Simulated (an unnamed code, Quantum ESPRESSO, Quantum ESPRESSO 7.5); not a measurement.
# Charging Re(0001), 4 layers

Aim: potential against charge for Re(0001), 4 layers facing a metal electrode, and the capacitance that follows.

Program: Quantum ESPRESSO 7.5. Level of theory: plane-wave DFT, PBE, GBRV ultrasoft pseudopotentials (geometry by the unnamed code with PAW datasets; geometry under PBE). Results are calculated unless marked as measured.

Experimental background.

“Anisotropic work function of elemental crystals” (2019, arxiv:1902.07811) quotes from earlier work for Re (clean (0001) face): work function (clean (0001) face) 5.15 eV.

## (1) Set-up

The cell holds 4 atoms: 4 Re. Cell: a = 2.760 Å, b = 2.760 Å, c = 21.686 Å, α = 90.0°, β = 90.0°, γ = 60.0°. It derives from Re. Vacuum lies along c.

## (2) Geometry from the unnamed code

The geometry comes first, from a plane-wave PAW code, so that the later runs on this slab share one structure.

File input.yaml:

```yaml
crystal:
  lattice:
    - [2.76, 0.0, 0.0]
    - [1.38, 2.3902301144, 0.0]
    - [0.0, 0.0, 21.6861]
  atoms:
    - { symbol: Re, position: [0.6666666667, 0.6666666667, 0.345843651] }
    - { symbol: Re, position: [0.0, 0.0, 0.4486145503] }
    - { symbol: Re, position: [0.6666666667, 0.6666666667, 0.5513854497] }
    - { symbol: Re, position: [0.0, 0.0, 0.654156349] }
kpoints:
  mp_grid: { grid: [12, 12, 1] }
hamiltonian:
  xc: pbe
scf:
  occupations: { method: fermi_dirac, width: 0.1 }
  convergence: { dr2_threshold: 1.0e-08 }
efield:
  axis: 3
  dipole_correction: true
  ramp_position: 0.97
  ramp_width: 0.04
relax:
  f_tol: 0.01
  constraints: [{ sites: [0, 1] }]
output:
  write_potential: true
  write_density: true
  volumetric_format: npy
```

The run is started by

```console
> dft run input.yaml --threads 4 --pin off --max-ram 8192MiB --backend cpu --events-out ev --progress --plain --runs-dir out
```

Numbers of over 12 decimals in the logs are rounded to 6 here.

Output:

```text
Engine: dft, aarch64-unknown-linux-gnu
Pseudopotentials: kind: paw
Pseudopotential: Re, paw, valence charge 15, recommended cutoff 420 eV (normal), Re.paw
Functional definition: PBE
  parameter kappa = 0.804
  parameter beta = 0.066725
  exchange = pbe_x(kappa = kappa, mu = beta*pi^2/3)
  correlation = pbe_c(beta = beta)
Crystal: 4 atoms, lattice volume = 143.064 Å³
Basis set: ecut = 420 eV, 2803 PW (Γ), exchange–correlation on 40×40×300 points (8 copies of the dense FFT grid, shifted against one another)
Bands: 36, of which v1, the nominal top of the filled ones, is band 30 counted from 1 (29 counted from 0)
Symmetry: 6 space group operations
k-points: 19 of 144 (time reversal used)
Non-local potential: Re, projectors of the file, l = 0: 3, l = 1: 2, l = 2: 2, l = 3: 1
PAW form: soft (Blöchl's): semilocal exchange-correlation on the pseudo side does not see the compensation charge
PAW one-centre angular grid: Re, 590 points (default); XC on 64 Gauss nodes
Initial density: superposition of atomic densities (neutral atoms: chi_scale 0, normalization atom), corrected by the library's trained network
Initial wavefunctions: pseudopotential atomic-orbital guess
Functional: x = pbe(κ = 0.804, μ = 0.219515), c = pbe(β = 0.066725)
SCF iter   1: F=—  HF=-43470.074503 eV  |F-HF|=—  |Δ(HF+E_count)|=         —  Δρ=6.93e-3  dr2=3.96e-1  ethr=1.77e-3  p=-0.000 e·Å  D=-3.97e-4 V/Å  ΔV_dip=0.01 eV  dr2_dipole=9.11e-5  V_vac-E_F(+/−)=5.13/5.12 eV  ⟨swp⟩=7.6  Hψ=3315  notcnv=0
efield: sawtooth ramp at fractional position 0.9700 (set: `efield.ramp_position`, or a place that a band, a saddle search or an elastic batch's reference lends), width 0.0400; the density the first Hamiltonian is built on has a dipole p = -0.000 e·Å; the dipole correction subtracts the counter field D = -3.97e-4 V/Å, which shifts the + side's vacuum level by +0.01 eV against the − side's; the planar-averaged density in the ramp window peaks in size at 6.4e-5 e/Å³
preconditioner: auto → LDOS  [metal: Δε(μ)=0.144 eV  Ē_g=4.940 eV  σ=0.100 eV  W_gap=0.31  n_scr=16 (ndim 8)  ℏωp=16.4 eV  f_vac=0.513  D(μ)=3.17/eV (n_scr^D=12)  β→1.0]
SCF iter   2: F=—  HF=-43470.065963 eV  |F-HF|=—  |Δ(HF+E_count)|=   8.54e-3  Δρ=2.92e-3  dr2=6.00e-2  ethr=6.61e-4  p=0.000 e·Å  D=6.59e-5 V/Å  ΔV_dip=-0.00 eV  dr2_dipole=3.03e-6  V_vac-E_F(+/−)=5.02/5.02 eV  ⟨swp⟩=2.2  Hψ=1090  notcnv=0
SCF iter   3: F=—  HF=-43470.061499 eV  |F-HF|=—  |Δ(HF+E_count)|=   4.46e-3  Δρ=1.21e-3  dr2=8.11e-3  ethr=9.99e-5  p=-0.000 e·Å  D=-6.94e-5 V/Å  ΔV_dip=0.00 eV  dr2_dipole=1.60e-7  V_vac-E_F(+/−)=5.09/5.09 eV  ⟨swp⟩=2.4  Hψ=1199  notcnv=0
SCF iter   4: F=—  HF=-43470.059903 eV  |F-HF|=—  |Δ(HF+E_count)|=   1.60e-3  Δρ=3.11e-4  dr2=2.39e-4  ethr=1.35e-5  p=-0.000 e·Å  D=-7.44e-6 V/Å  ΔV_dip=0.00 eV  dr2_dipole=1.52e-7  V_vac-E_F(+/−)=5.07/5.07 eV  ⟨swp⟩=2.5  Hψ=1074  notcnv=0
SCF iter   5: F=—  HF=-43470.059969 eV  |F-HF|=—  |Δ(HF+E_count)|=   6.58e-5  Δρ=9.52e-5  dr2=3.52e-5  ethr=3.99e-7  p=-0.000 e·Å  D=-1.16e-5 V/Å  ΔV_dip=0.00 eV  dr2_dipole=2.18e-8  V_vac-E_F(+/−)=5.07/5.07 eV  ⟨swp⟩=2.7  Hψ=1268  notcnv=0
SCF iter   6: F=—  HF=-43470.059990 eV  |F-HF|=—  |Δ(HF+E_count)|=   2.06e-5  Δρ=2.83e-5  dr2=1.84e-6  ethr=5.87e-8  p=-0.000 e·Å  D=-1.02e-6 V/Å  ΔV_dip=0.00 eV  dr2_dipole=9.80e-10  V_vac-E_F(+/−)=5.07/5.07 eV  ⟨swp⟩=2.3  Hψ=938  notcnv=0
SCF iter   7: F=—  HF=-43470.059991 eV  |F-HF|=—  |Δ(HF+E_count)|=   1.03e-6  Δρ=8.05e-6  dr2=1.47e-7  ethr=3.07e-9  p=-0.000 e·Å  D=-1.12e-6 V/Å  ΔV_dip=0.00 eV  dr2_dipole=1.82e-9  V_vac-E_F(+/−)=5.07/5.07 eV  ⟨swp⟩=2.9  Hψ=1305  notcnv=0
SCF iter   8: F=-43470.059991 eV  HF=-43470.059991 eV  |F-HF|=2.20e-9  |Δ(HF+E_count)|=   4.22e-8  Δρ=1.68e-6  dr2=5.24e-9  ethr=1.67e-11  p=0.000 e·Å  D=1.44e-6 V/Å  ΔV_dip=-0.00 eV  dr2_dipole=1.11e-10  V_vac-E_F(+/−)=5.07/5.07 eV  ⟨swp⟩=9.1  Hψ=5792  notcnv=0
SCF 1 converged in 8 iterations: F = -43470.059991 eV  dr2 = 5.24e-9
  greatest PAW one-centre occupation: 1.000 electrons in one spin orbital (limit 2), on the Re atom at site 2 (counted from 0), in its partial waves of l = 0
relax step   1: F+E_penalty+E_count = -43470.05999093 eV  Δ(F+E_penalty+E_count) = +0.000e0 eV  max|allowed force component| = 1.546e0 eV/Å  Δτ_max = 0.0000 Å  (8 SCF iters, accepted)
Initial density: handed on by an earlier stage of this run
Initial wavefunctions: those handed on with the density
SCF iter   1: F=—  HF=-43470.127263 eV  |F-HF|=—  |Δ(HF+E_count)|=         —  Δρ=1.49e-2  dr2=2.22e0  ethr=3.10e-3  p=0.000 e·Å  D=1.44e-6 V/Å  ΔV_dip=-0.00 eV  dr2_dipole=3.56e-1  V_vac-E_F(+/−)=5.18/5.18 eV  ⟨swp⟩=5.6  Hψ=2090  notcnv=0
efield: sawtooth ramp at fractional position 0.9700 (set: `efield.ramp_position`, or a place that a band, a saddle search or an elastic batch's reference lends), width 0.0400; the density the first Hamiltonian is built on has a dipole p = 0.000 e·Å; the dipole correction subtracts the counter field D = 1.44e-6 V/Å, which shifts the + side's vacuum level by -0.00 eV against the − side's; the planar-averaged density in the ramp window peaks in size at 9.7e-7 e/Å³
preconditioner: auto → LDOS  [metal: Δε(μ)=0.101 eV  Ē_g=5.134 eV  σ=0.100 eV  W_gap=0.24  n_scr=16 (ndim 8)  ℏωp=16.4 eV  f_vac=0.521  D(μ)=2.82/eV (n_scr^D=12)  β→1.0]
SCF iter   2: F=—  HF=-43470.149317 eV  |F-HF|=—  |Δ(HF+E_count)|=   2.21e-2  Δρ=1.36e-2  dr2=1.37e0  ethr=3.10e-3  p=0.019 e·Å  D=2.38e-2 V/Å  ΔV_dip=-0.52 eV  dr2_dipole=5.93e-2  V_vac-E_F(+/−)=4.62/5.13 eV  ⟨swp⟩=2.5  Hψ=1234  notcnv=0
SCF iter   3: F=—  HF=-43469.963019 eV  |F-HF|=—  |Δ(HF+E_count)|=   1.86e-1  Δρ=2.17e-3  dr2=1.29e-2  ethr=2.29e-3  p=0.011 e·Å  D=1.39e-2 V/Å  ΔV_dip=-0.30 eV  dr2_dipole=1.02e-3  V_vac-E_F(+/−)=4.88/5.18 eV  ⟨swp⟩=2.1  Hψ=1064  notcnv=0
SCF iter   4: F=—  HF=-43469.956802 eV  |F-HF|=—  |Δ(HF+E_count)|=   6.22e-3  Δρ=8.63e-4  dr2=2.28e-3  ethr=2.14e-5  p=0.011 e·Å  D=1.37e-2 V/Å  ΔV_dip=-0.30 eV  dr2_dipole=4.19e-5  V_vac-E_F(+/−)=4.88/5.18 eV  ⟨swp⟩=2.9  Hψ=1305  notcnv=0
SCF iter   5: F=—  HF=-43469.956579 eV  |F-HF|=—  |Δ(HF+E_count)|=   2.22e-4  Δρ=1.69e-4  dr2=1.49e-4  ethr=3.81e-6  p=0.011 e·Å  D=1.41e-2 V/Å  ΔV_dip=-0.31 eV  dr2_dipole=2.83e-5  V_vac-E_F(+/−)=4.88/5.18 eV  ⟨swp⟩=2.2  Hψ=1029  notcnv=0
SCF iter   6: F=—  HF=-43469.956592 eV  |F-HF|=—  |Δ(HF+E_count)|=   1.22e-5  Δρ=6.60e-5  dr2=1.19e-5  ethr=2.49e-7  p=0.011 e·Å  D=1.41e-2 V/Å  ΔV_dip=-0.31 eV  dr2_dipole=2.32e-7  V_vac-E_F(+/−)=4.88/5.18 eV  ⟨swp⟩=2.6  Hψ=1315  notcnv=0
[...]
SCF iter   3: F=—  HF=-43470.145610 eV  |F-HF|=—  |Δ(HF+E_count)|=   4.36e-2  Δρ=1.05e-3  dr2=2.24e-3  ethr=4.72e-4  p=0.006 e·Å  D=7.87e-3 V/Å  ΔV_dip=-0.17 eV  dr2_dipole=1.73e-4  V_vac-E_F(+/−)=4.96/5.13 eV  ⟨swp⟩=2.4  Hψ=1180  notcnv=0
SCF iter   4: F=—  HF=-43470.145173 eV  |F-HF|=—  |Δ(HF+E_count)|=   4.37e-4  Δρ=4.22e-4  dr2=4.33e-4  ethr=3.73e-6  p=0.006 e·Å  D=7.70e-3 V/Å  ΔV_dip=-0.17 eV  dr2_dipole=3.84e-6  V_vac-E_F(+/−)=4.96/5.13 eV  ⟨swp⟩=2.8  Hψ=1376  notcnv=0
SCF iter   5: F=—  HF=-43470.145178 eV  |F-HF|=—  |Δ(HF+E_count)|=   5.03e-6  Δρ=1.64e-4  dr2=4.46e-5  ethr=7.22e-7  p=0.006 e·Å  D=7.30e-3 V/Å  ΔV_dip=-0.16 eV  dr2_dipole=5.82e-6  V_vac-E_F(+/−)=4.96/5.12 eV  ⟨swp⟩=2.1  Hψ=993  notcnv=0
SCF iter   6: F=—  HF=-43470.145215 eV  |F-HF|=—  |Δ(HF+E_count)|=   3.74e-5  Δρ=4.94e-5  dr2=8.41e-6  ethr=7.43e-8  p=0.006 e·Å  D=7.21e-3 V/Å  ΔV_dip=-0.16 eV  dr2_dipole=2.53e-8  V_vac-E_F(+/−)=4.97/5.12 eV  ⟨swp⟩=2.7  Hψ=1243  notcnv=0
SCF iter   7: F=—  HF=-43470.145217 eV  |F-HF|=—  |Δ(HF+E_count)|=   1.86e-6  Δρ=1.28e-5  dr2=2.39e-7  ethr=1.40e-8  p=0.006 e·Å  D=7.11e-3 V/Å  ΔV_dip=-0.15 eV  dr2_dipole=3.21e-8  V_vac-E_F(+/−)=4.97/5.12 eV  ⟨swp⟩=2.2  Hψ=1040  notcnv=0
SCF iter   8: F=—  HF=-43470.145217 eV  |F-HF|=—  |Δ(HF+E_count)|=   3.80e-7  Δρ=4.17e-6  dr2=3.17e-8  ethr=3.99e-10  p=0.006 e·Å  D=7.09e-3 V/Å  ΔV_dip=-0.15 eV  dr2_dipole=9.11e-10  V_vac-E_F(+/−)=4.97/5.12 eV  ⟨swp⟩=2.7  Hψ=1356  notcnv=0
SCF iter   9: F=-43470.145217 eV  HF=-43470.145217 eV  |F-HF|=9.82e-10  |Δ(HF+E_count)|=   1.60e-8  Δρ=8.90e-7  dr2=2.54e-9  ethr=1.67e-11  p=0.006 e·Å  D=7.08e-3 V/Å  ΔV_dip=-0.15 eV  dr2_dipole=1.39e-10  V_vac-E_F(+/−)=4.97/5.12 eV  ⟨swp⟩=11.0  Hψ=5171  notcnv=0
SCF 3 converged in 9 iterations: F = -43470.145217 eV  dr2 = 2.54e-9
relax step   3: F+E_penalty+E_count = -43470.14521744 eV  Δ(F+E_penalty+E_count) = -8.523e-2 eV  max|allowed force component| = 1.071e-1 eV/Å  Δτ_max = 0.0714 Å  (9 SCF iters, accepted)
[...]
relax step   4: F+E_penalty+E_count = -43470.14666492 eV  Δ(F+E_penalty+E_count) = -1.447e-3 eV  max|allowed force component| = 1.674e-2 eV/Å  Δτ_max = 0.0242 Å  (8 SCF iters, accepted)
SCF iter   1: F=—  HF=-43470.146777 eV  |F-HF|=—  |Δ(HF+E_count)|=         —  Δρ=4.15e-4  dr2=1.55e-3  ethr=2.55e-5  p=0.006 e·Å  D=6.98e-3 V/Å  ΔV_dip=-0.15 eV  dr2_dipole=2.29e-4  V_vac-E_F(+/−)=4.98/5.13 eV  ⟨swp⟩=2.0  Hψ=1186  notcnv=0
efield: sawtooth ramp at fractional position 0.9700 (set: `efield.ramp_position`, or a place that a band, a saddle search or an elastic batch's reference lends), width 0.0400; the density the first Hamiltonian is built on has a dipole p = 0.006 e·Å; the dipole correction subtracts the counter field D = 6.98e-3 V/Å, which shifts the + side's vacuum level by -0.15 eV against the − side's; the planar-averaged density in the ramp window peaks in size at 2.0e-6 e/Å³
preconditioner: auto → LDOS  [metal: Δε(μ)=0.114 eV  Ē_g=4.971 eV  σ=0.100 eV  W_gap=0.28  n_scr=16 (ndim 8)  ℏωp=16.4 eV  f_vac=0.513  D(μ)=2.93/eV (n_scr^D=12)  β→1.0]
SCF iter   2: F=—  HF=-43470.146745 eV  |F-HF|=—  |Δ(HF+E_count)|=   3.14e-5  Δρ=2.82e-4  dr2=6.62e-4  ethr=2.58e-6  p=0.006 e·Å  D=7.19e-3 V/Å  ΔV_dip=-0.16 eV  dr2_dipole=2.46e-5  V_vac-E_F(+/−)=4.97/5.13 eV  ⟨swp⟩=1.9  Hψ=896  notcnv=0
SCF iter   3: F=—  HF=-43470.146710 eV  |F-HF|=—  |Δ(HF+E_count)|=   3.57e-5  Δρ=6.33e-5  dr2=2.83e-5  ethr=1.10e-6  p=0.006 e·Å  D=7.07e-3 V/Å  ΔV_dip=-0.15 eV  dr2_dipole=8.80e-7  V_vac-E_F(+/−)=4.97/5.13 eV  ⟨swp⟩=2.1  Hψ=935  notcnv=0
SCF iter   4: F=—  HF=-43470.146725 eV  |F-HF|=—  |Δ(HF+E_count)|=   1.49e-5  Δρ=1.64e-5  dr2=1.08e-6  ethr=4.71e-8  p=0.006 e·Å  D=7.06e-3 V/Å  ΔV_dip=-0.15 eV  dr2_dipole=3.16e-10  V_vac-E_F(+/−)=4.97/5.13 eV  ⟨swp⟩=2.8  Hψ=1100  notcnv=0
SCF iter   5: F=—  HF=-43470.146722 eV  |F-HF|=—  |Δ(HF+E_count)|=   2.42e-6  Δρ=5.44e-6  dr2=6.39e-8  ethr=1.80e-9  p=0.006 e·Å  D=7.04e-3 V/Å  ΔV_dip=-0.15 eV  dr2_dipole=1.80e-8  V_vac-E_F(+/−)=4.97/5.13 eV  ⟨swp⟩=2.8  Hψ=1209  notcnv=0
SCF iter   6: F=-43470.146722 eV  HF=-43470.146722 eV  |F-HF|=1.27e-8  |Δ(HF+E_count)|=   6.11e-8  Δρ=1.75e-6  dr2=5.48e-9  ethr=1.67e-11  p=0.006 e·Å  D=7.03e-3 V/Å  ΔV_dip=-0.15 eV  dr2_dipole=2.34e-12  V_vac-E_F(+/−)=4.97/5.13 eV  ⟨swp⟩=10.9  Hψ=5222  notcnv=0
SCF 5 converged in 6 iterations: F = -43470.146722 eV  dr2 = 5.48e-9
relax step   5: F+E_penalty+E_count = -43470.14672233 eV  Δ(F+E_penalty+E_count) = -5.741e-5 eV  max|allowed force component| = 5.867e-4 eV/Å  Δτ_max = 0.0040 Å  (6 SCF iters, accepted)
NSCF: frozen V_eff on 19 k-points
the band table was solved once a step of the walk had ended and its energy, with any forces and stress, was formed, with the checks that follow a solve (3171 applications of the Hamiltonian). They found nothing against the state; the energy, forces and stress were not computed again (output.eigenvalues in the input reference)
WARN: The output density's exchange-correlation potential varies sharply where the density is thin. Do not read a vacuum level from v_tot or v_xc, or from such a field of the output density. On a cell that repeats whose density bears no net charge and no dipole along the vacuum's axis use v_es (v_loc + v_h of the components); under efield.dipole_correction with no amplitude use v_es + v_field, which holds any externa [...]
SCF converged after 6 iterations
Free energy (F): -43470.146722 eV
Harris-Foulkes:  -43470.146722 eV  (|F-HF|=1.27e-8)
Internal energy: -43470.042596 eV  (E = F + TS)
E sigma→0 (E₀):  -43470.094659 eV
Entropy (-TS):   -0.104126 eV (-26.032 meV/atom)
Fermi energy:    6.971281 eV
Dipole field:    D = 0.007024 V/Å  (p = 0.005554 e·Å, saw-weighted, corrected)
Work function:   Φ+ = 4.9749 eV   Φ− = 5.1273 eV
Levels:          The Fermi level and band energies are counted from a zero that moves with the ramp; work functions are not
--- Per-component energies (eV) ---
  E_band       = -1297.551094
  E_kinetic    = 2155.916892
  E_local      = -66551.999514  (includes V_loc(G=0)·N_el)
  E_nonlocal   = 197.166447
  E_hartree    = 32342.978882
  E_xc         = -1611.374549
  E_vxc        = -1210.337496  (∫ρ·V_xc dr)
  E_paw        = -34636.353970  (= ΣΔE_a)
  E_vpaw       = -574.159140  (= ΣTr[D̂ρ^β])
  E_aug_tail   = -0.000303  (compensation charges beyond the density's cutoff)
  E_efield     = 0.000020  (sawtooth field / dipole correction)
  E_vefield    = -0.098437  (∫n·V_field dr)
  E_ewald      = 24633.623499
  E_smearing   = -0.104126  (= −TS)
  E_closure    = -0.000000  (closes the sum)
  Σ components = -43470.146722   (vs F -43470.146722, Δ=0.00e0)
--- Forces (eV/Å), atoms counted from 1 ---
  atom   1  Re     0.00000000    -0.00000000     1.22226110
  atom   2  Re    -0.00000000     0.00000000    -1.22131235
  atom   3  Re    -0.00000000    -0.00000000    -0.00034899
  atom   4  Re     0.00000000     0.00000000    -0.00058666
  max |Σ_I F_I| component: 1.31e-5 eV/Å
--- Band table (eV; the first three rows and the last of 19) ---
  k-point 0: bands = [... 26 lower, 5.4909, 5.8740, 5.8740, 6.0936, 6.0936, 6.7004, 7.6461, 7.8790, ... 2 higher]
  k-point 1: bands = [... 26 lower, 5.6704, 5.7965, 5.8799, 6.0835, 6.3078, 6.6682, 7.0238, 7.7547, ... 2 higher]
  k-point 2: bands = [... 26 lower, 5.8377, 6.0918, 6.2163, 6.2461, 6.5982, 6.6420, 6.9106, 7.7160, ... 2 higher]
  k-point 18: bands = [... 26 lower, 5.4842, 5.4868, 5.5276, 6.8455, 7.8064, 9.1667, 9.3970, 9.4712, ... 2 higher]
--- Relaxed structure (5 steps of the walk, 4 accepted, 0 SCFs on fresh bases) ---
  F+E_penalty+E_count = -43470.14672233 eV   max|allowed force component| = 5.867e-4 eV/Å
  atoms:
    - { symbol: Re, position: [0.666667, 0.666667, 0.345844] }
    - { symbol: Re, position: [0.0, 0.0, 0.448615] }
    - { symbol: Re, position: [0.666667, 0.666667, 0.555585] }
    - { symbol: Re, position: [-9.60662844440706e-19, 0, 0.653055] }
```

The job ended after 9.7 s (4 threads of Arm Neoverse V2, shared host; peak memory 0.43 GiB).

Relaxation path:

```csv
step,energy less that of the first step (eV),largest force component (eV/Å)
1,0.0000,1.5464
2,0.1034,2.7382
3,-0.0852,0.1071
4,-0.0867,0.0167
5,-0.0867,0.0006
```

Relaxation step 2 was tried and not accepted.

The atoms that moved most (Å):

```csv
atom,dx,dy,dz,length
Re3,0.000,0.000,0.091,0.091
Re4,0.000,0.000,-0.024,0.024
```

The relaxation lowers the energy by 22 meV an atom. Held were the atoms numbered 1 and 2; the forces quoted are those on the free ones.

Read from the output:

| Property | Result |
| --- | --- |
| free energy | -43470.1467 eV |
| energy at zero smearing | -43470.0947 eV |
| smearing term TS | 0.1041 eV |
| Fermi energy | 6.971 eV |
| symmetry operations | 6 |
| work function of the upper face | 4.975 eV |
| work function of the lower face | 5.127 eV |
| dipole along the normal | 0.005554 e·Å |

(Continued in part 2 of 6.)

[Logs are printed without paths, hosts, clocks, repeated set-up lines and the standing remarks that a program may print on its own settings, such as how far it seeks lower states.]

[Hosts, paths, dates, database ids (printed as entryN), source tags and the programs' standing remarks are cut or masked in the printed files.]

[Maps of the electrostatic potential energy from the unnamed code leave out the sawtooth potential of an applied field or a dipole correction, so their vacuum need not be flat; planar profiles and work functions include it.]
